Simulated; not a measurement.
# H_i (bond centre, by F) in BaLiF3 (Pm-3m), charge +1, part 2 of 2

Wanted: the geometry of H_i (bond centre, by F) at charge +1 in BaLiF3 (Pm-3m), and the states that it brings. We take a cell of 80 host atoms with 1 H put in.

Plane-wave PAW DFT, r2SCAN; relaxation and single points of a defect supercell at fixed charge in a uniform background.

So far. Step 2 (Relaxation, r2SCAN): Among the atoms that came to bonding distance: F8–H81 1.14 Å (from 2.23).

### 3. Levels and charges at this geometry

Level of this step: plane-wave PAW DFT, r2SCAN; single point of a charged defect supercell on the structure relaxed with r2SCAN.

This run also reports how far each state near the gap is spread.

Input file qp1.point/input.yaml:

```yaml
crystal:
  checkpoint: "../qp1.relax_smeared.run"
  host: checkpoint
total_charge: 1
basis:
  ecutwfc: 500
  xc_grid: 2
hamiltonian:
  xc: r2scan
kpoints:
  mp_grid: { grid: [1, 1, 1] }
scf:
  occupations: { method: fermi_dirac, width: 0.01 }
  max_iter: 60
output:
  forces: true
  eigenvalues: true
  charged_corrections:
    epsilon: 2.69
    static_epsilon: 15.66
    defect_position: [0.4375, 0.3125, 0.8125]
  eigenstates: { localisation: true }
  populations: true
  band_densities: [{ bands: [v1, v1] }, { bands: [c1, c1] }]
  write_density: true
  write_potential: true
  volumetric_format: npy
  elf: true
checkpoint:
  read: "../qp1.relax_smeared.run"
  write: "../qp1.point.run"
  compress: false
  write_wavefunctions: false
  write_every: 100000
```

Run with:

```sh
$ dft run input.yaml --threads 4 --pin off --max-ram 7536MiB --backend cpu --events-out ev --progress --plain --runs-dir out
```

Numbers of over 12 decimals in the logs are rounded to 6 here.

What it wrote:

```text
[...]
crystal.checkpoint: the structure is that of <dir>, a `relax` run, at its step 14: its result, under r2scan at a charge of 1 e; 81 atoms read, 0 with a starting moment; crystal.structure_sha256 for this input is
[...]
Crystal: 81 atoms, lattice volume = 1010.205 Å³
Basis set: ecut = 500 eV, 25749 PW (Γ), exchange–correlation on 180×180×180 points (8 copies of the dense FFT grid, shifted against one another)
Bands: 353, of which v1, the nominal top of the filled ones, is band 272 counted from 1 (271 counted from 0)
Symmetry: 1 space group operations
[...]
k-points: 1
[...]
SCF iter   1: F=—  HF=-137768.735467 eV  |F-HF|=—  |Δ(HF+E_count)|=         —  Δρ=1.60e-6  dr2=1.62e-8  dr2_τ=1.87e-9  ethr=9.40e-12  ⟨swp⟩=4.0  Hψ=855  notcnv=0
[...]
SCF iter   2: F=-137768.735467 eV  HF=-137768.735467 eV  |F-HF|=2.21e-9  |Δ(HF+E_count)|=   4.71e-9  Δρ=9.36e-7  dr2=6.67e-9  dr2_τ=5.56e-10  ethr=2.97e-12  ⟨swp⟩=7.0  Hψ=1636  notcnv=0
SCF 1 converged in 2 iterations: F = -137768.735467 eV  dr2 = 6.67e-9
[...]
SCF converged after 2 iterations
Free energy (F): -137768.735467 eV
[...]
Internal energy: -137768.735467 eV  (E = F + TS)
E sigma→0 (E₀):  -137768.735467 eV
Fermi energy:    8.180707 eV
[...]
--- Forces (eV/Å), atoms counted from 1 ---
  atom   1  Ba     0.00014610     0.00059319    -0.00253613
  atom   2  Ba     0.00100470     0.00081529     0.00016949
  [... 5 atoms left out ...]
  atom   8  F      0.00221712    -0.00013811    -0.00152414
  [... 5 atoms left out ...]
  atom  14  Li    -0.00034946     0.00009878    -0.00085775
  [... 11 atoms left out ...]
  atom  26  F     -0.00042411    -0.00022516     0.00046906
  [... 13 atoms left out ...]
  atom  40  F      0.00054844    -0.00040896     0.00038614
  [... 8 atoms left out ...]
  atom  49  F      0.00031274    -0.00031126     0.00000814
  [... 2 atoms left out ...]
  atom  52  Ba    -0.00213229     0.00067687    -0.00244228
  [... 2 atoms left out ...]
  atom  55  F      0.00159244    -0.00004877    -0.00056333
  [... 15 atoms left out ...]
  atom  71  Ba    -0.00233711    -0.00043575    -0.00303879
  [... 5 atoms left out ...]
  atom  77  F     -0.00042904    -0.00028338     0.00105139
  [... 3 atoms left out ...]
  atom  81  H     -0.00106825    -0.00011554    -0.00052336
  max |Σ_I F_I| component: 1.30e-2 eV/Å
--- Charged-cell corrections in eV (Makov–Payne, q = +1.000 e, ε = 2.690 of the electrons, 15.660 with the ions) ---
[...]
E_corr1          = +0.770441  (monopole, q²α_M/2εL)
  F Makov-Payne    = n/a  (the rows are of the electrons' constant alone; dft place-levels tells what screens the charge)
[...]
--- Band table (eV) ---
[...]
--- Löwdin populations: 81 sites ---
  site symbol       q [e]
     0     Ba      8.1309
     1     Ba      8.1308
  [... 5 atoms left out ...]
     7      F      7.5733
  [... 5 atoms left out ...]
    13     Li      2.2748
  [... 11 atoms left out ...]
    25      F      7.7742
  [... 13 atoms left out ...]
    39      F      7.7730
  [... 8 atoms left out ...]
    48      F      7.7730
  [... 2 atoms left out ...]
    51     Ba      8.1308
  [... 2 atoms left out ...]
    54      F      7.5727
  [... 15 atoms left out ...]
    70     Ba      8.1308
  [... 5 atoms left out ...]
    76      F      7.7742
  [... 3 atoms left out ...]
    80      H      0.6071
  spilling = 0.007330 (of n_electrons = 544.000000)
--- Band densities, each state counted as filled ---
  window                                       electrons  max residual (eV)  cut levels
  bands: [v1, v1]                               2.000000             1.4e-9           0
  bands: [c1, c1]                               2.000000             1.2e-5           0
```

The job ended after 14 s (4 threads of Arm Neoverse V2, shared host; peak memory 2 GiB; 51 s of CPU time).

States next to the filling edge at the first k-point, on the run's own zero (eigenstates.tsv). The participation number counts the atoms that a state is spread over, of 81; bands count from 0.

| spin | band | energy (eV) | occupation | participation | largest share on | share |
| --- | --- | --- | --- | --- | --- | --- |
| both | 266 | 4.369 | 2.00 | 27.2 | F57 | 0.09 |
| both | 267 | 4.370 | 2.00 | 20.1 | F6 | 0.13 |
| both | 268 | 4.372 | 2.00 | 30.0 | F57 | 0.07 |
| both | 269 | 4.480 | 2.00 | 41.4 | F28 | 0.04 |
| both | 270 | 4.482 | 2.00 | 43.0 | F27 | 0.04 |
| both | 271 | 4.490 | 2.00 | 44.8 | F50 | 0.04 |
| both | 272 | 11.866 | 0.00 | 43.4 | Ba31 | 0.04 |
| both | 273 | 11.913 | 0.00 | 43.2 | Ba51 | 0.04 |
| both | 274 | 13.223 | 0.00 | 42.6 | Ba31 | 0.04 |
| both | 275 | 13.274 | 0.00 | 34.2 | Ba2 | 0.06 |
| both | 276 | 13.285 | 0.00 | 42.1 | Ba12 | 0.05 |

Under r2SCAN at the zone centre alone, the highest filled state is spread over 45 of 81 atoms, and the lowest empty one, 7.38 eV above it, is spread over 43 of 81 atoms.

Löwdin populations of the atoms near the centre, and their excess over far atoms of the same element, which can also hold differences between inequivalent host sites (the log counts sites from 0):

| atom | distance from the centre (Å) | electrons | excess |
| --- | --- | --- | --- |
| F55 | 0.86 | 7.573 | -0.200 |
| H81 | 1.02 | 0.607 | - |
| Li14 | 1.28 | 2.275 | -0.016 |
| F8 | 1.97 | 7.573 | -0.199 |
| F40 | 2.20 | 7.773 | 0.000 |
| F49 | 2.20 | 7.773 | 0.000 |
| F77 | 2.27 | 7.774 | 0.001 |
| Ba71 | 3.03 | 8.131 | 0.000 |

Smooth density of the highest filled band in the bc plane at fractional x = 0.438, through the centre, with atoms of F within 0.45 Å of it.

Ten steps, logarithmic in the rise over the least value, from '_' (0.00 × 1e-2 Å⁻³) to '@' (1.91 × 1e-2 Å⁻³), each cell a mean:
```
::--::..________--####++::____..--==++--..____==##@@%%++::____..
__......________..--====::______..----::..______--++**++::______
..__________________..::..__________________....__..::::..__..::
::..__________________________..____________..::::__________..::
++==..__________..____________..::::__________::==--..______..::
@@@@##==..____..==--..________==**##++::____::**@@@@##--..__::**
%%@@@@**--______..::..________::++##**==..__..==%%@@@@**--__..==
==****++--______________________::====--..____..==****++--..__..
__..::::..__________________________....__________..::::..______
____________....______________________________....____________..
______________..++++--..______......________..--++==..__________
--==--..______--%%@@%%++..____::--==::______::**@@@@##--______..
==++++--______::++%%%%**--____..--====::____..==%%@@@@**::____..
..--==--..______::==++==::______..::--::______..==****++--______
____....__________..::::..____..__________________..----..____..
..__________....____________......____________....____________..
++==..________::++++--..______::====::______..::--::________..--
@@@@##--____..==%%@@##==..__..++%%@@**--..__::++####==..____::**
##@@%%**::____--**%%%%**--____--**%%%%++::____--**##**--____..==
--++**++::______::==++==::______--++++==::______::--==--..____..
__..::::..________..::::..________..::::____....____....________
____________....____________________________..::..______________
____________......--::..__________....________--++==::______....
--::..________..++##**==..____..--==--::____..**%%@@##--____..::
```
Columns run along b (11.3 Å), rows up along c (11.3 Å). Atoms in or near the plane, at fractional coordinates: F at (0.25, 0.77).

Smooth density of the lowest empty band in the bc plane at fractional x = 0.438, through the centre, with atoms of F within 0.45 Å of it.

Values in units of 1e-2 Å⁻³, 13 rows by 16 columns, each cell a mean:
```
1.7 1.3 0.1 0.0 0.0 0.0 0.0 0.1 1.1 1.4 0.2 0.0 0.0 0.0 0.0 0.2
0.6 1.1 0.5 0.1 0.0 0.0 0.0 0.0 0.5 1.4 0.8 0.1 0.0 0.0 0.0 0.1
0.1 0.3 0.4 0.1 0.2 0.0 0.0 0.0 0.1 0.4 0.6 0.2 0.0 0.0 0.0 0.0
0.0 0.0 0.1 0.0 0.1 0.0 0.0 0.0 0.0 0.0 0.1 0.1 0.0 0.0 0.0 0.0
0.1 0.1 0.1 0.0 0.0 0.1 0.1 0.0 0.1 0.2 0.1 0.0 0.1 0.1 0.1 0.1
0.4 0.5 0.2 0.0 0.0 0.1 0.4 0.5 0.5 0.5 0.2 0.1 0.0 0.2 0.4 0.5
0.6 0.5 0.1 0.0 0.0 0.0 0.1 0.2 0.5 0.5 0.1 0.0 0.0 0.0 0.1 0.1
1.1 1.9 0.5 0.0 0.0 0.0 0.0 0.0 1.0 2.0 0.6 0.0 0.0 0.0 0.0 0.1
0.2 0.9 0.8 0.2 0.0 0.0 0.0 0.0 0.2 0.9 0.8 0.2 0.0 0.0 0.0 0.0
0.0 0.1 0.3 0.1 0.0 0.0 0.0 0.0 0.0 0.1 0.3 0.1 0.0 0.0 0.0 0.0
0.1 0.1 0.0 0.0 0.1 0.1 0.0 0.0 0.1 0.1 0.0 0.0 0.1 0.1 0.1 0.0
0.4 0.3 0.2 0.1 0.1 0.2 0.3 0.3 0.3 0.3 0.2 0.1 0.1 0.3 0.4 0.4
0.3 0.2 0.2 0.0 0.0 0.1 0.3 0.3 0.2 0.3 0.2 0.0 0.0 0.1 0.2 0.2
```
Columns run along b (11.3 Å), rows up along c (11.3 Å). Atoms in or near the plane, at fractional coordinates: F at (0.25, 0.77).

Valence density in the bc plane at fractional x = 0.438, through the centre, with atoms of F within 0.45 Å of it. It is the smooth field of the valence electrons, not physical close to the nuclei.

Values in e/Å³, 13 rows by 16 columns, each cell a mean:
```
0.6 0.4 0.1 0.1 0.5 0.5 0.1 0.2 0.7 0.8 0.2 0.1 0.4 0.3 0.1 0.2
0.1 0.1 0.1 0.5 0.3 0.1 0.2 0.1 0.1 0.1 0.1 0.1 0.1 0.2 0.1 0.1
1.3 0.3 0.1 1.9 3.7 0.5 0.1 0.5 1.0 0.3 0.1 0.5 1.2 0.3 0.1 0.6
0.8 0.5 0.1 0.2 1.2 0.5 0.1 0.2 0.7 0.5 0.1 0.2 0.8 0.5 0.1 0.2
0.2 0.1 0.1 0.1 0.1 0.1 0.1 0.2 0.2 0.1 0.1 0.1 0.1 0.1 0.1 0.2
1.1 0.4 0.1 0.6 1.0 0.2 0.2 0.9 1.1 0.4 0.1 0.5 0.8 0.2 0.2 1.0
1.3 1.0 0.2 0.3 1.3 0.5 0.1 0.6 1.3 1.1 0.2 0.3 1.3 0.6 0.1 0.6
0.3 0.4 0.1 0.1 0.1 0.2 0.1 0.1 0.3 0.5 0.2 0.1 0.1 0.2 0.1 0.1
0.4 0.1 0.1 0.4 0.5 0.3 0.2 0.4 0.4 0.1 0.1 0.4 0.5 0.2 0.2 0.4
1.5 0.5 0.1 0.4 1.4 0.5 0.1 0.4 1.4 0.5 0.1 0.4 1.3 0.4 0.1 0.4
0.2 0.2 0.1 0.1 0.2 0.2 0.1 0.1 0.2 0.2 0.1 0.1 0.2 0.2 0.1 0.1
0.5 0.1 0.1 0.2 0.2 0.1 0.2 0.6 0.6 0.2 0.1 0.3 0.2 0.1 0.3 0.7
1.3 0.5 0.1 0.5 1.7 0.5 0.2 0.9 1.4 0.8 0.2 0.5 1.4 0.4 0.2 1.0
```
Columns run along b (11.3 Å), rows up along c (11.3 Å). Atoms in or near the plane, at fractional coordinates: F at (0.25, 0.77).

From the caveats of place-levels on the r2SCAN run of this state at the zone centre alone, each cut to its opening words:

- charge +1: it parts from the run at its places by a charge that spreads by about 4.3 Å along one vector (1.6 Å or more is wide), by its potential at epsilon 2.69, taken [...]
- charge +1: its only k-point is the zone centre, where a defect's energies can be off by tenths of an eV or more
- charge +1: its displacements don't fall off away from the defect: farther atoms stand 0.042 Å off the host's places

### 4. Outcome

- charge: +1
- total moment: none, the run has no spin polarisation
- energy gained in the first finished relaxation of this state as set up: 5.75 eV, from the start as set up
- largest displacement from the places given at the start: 1.02 Å
- neighbours of H81: F 1.13, F 1.14, Li 1.83, F 2.46, F 2.46, Ba 2.63, Ba 2.63 Å
- highest filled state at the first k-point: spread over 45 of 81 atoms
- lowest empty state at the first k-point: 7.38 eV above it, spread over 43 of 81 atoms

**Reading.** At charge +1 the cell relaxes by 5.75 eV from its start (a figure that depends in part on that start) in its first finished relaxation; after the last one (r2SCAN) atoms stand up to 1.02 Å from the places given at the start; at the first k-point the highest filled state is spread over 45 of 81 atoms and the lowest empty one lies 7.38 eV above it. place-levels (r2SCAN) holds charge +1 at 0 μB. The energy fell by 5.751 eV from the randomly displaced start; against the sites as typed, H81 ends farthest off, by 1.02 Å, once the mean shift is taken out. H81 ends 1.02 Å from where it was put, so the defect's name tells the start alone. Against a neutral run at the same places, place-levels reads the difference in charge as wide (4.31 Å where it is widest against the cell, wide from 1.59 Å); the carrier so read can be that of either run. What this leaves open: sampling at the zone centre alone can move energies of charged and open-shell states by tenths of an eV or more in cells of this size; r2SCAN makes the gap too small and tends to spread out bound carriers; spin–orbit coupling, which can matter with heavy atoms, is left out.

[Logs are printed without paths, hosts, clocks, repeated set-up lines and the standing remarks that a program may print on its own settings, such as how far it seeks lower states.]

[Hosts, paths, dates, database ids (printed as entryN), source tags and the programs' standing remarks are cut or masked in the printed files.]

[A defect's name tells the site on which it was built; relaxed atoms can leave that site.]

[For some hosts the program warned that the k-mesh of the response run may be too coarse for force constants and the static dielectric constant; such warnings are not shown here.]
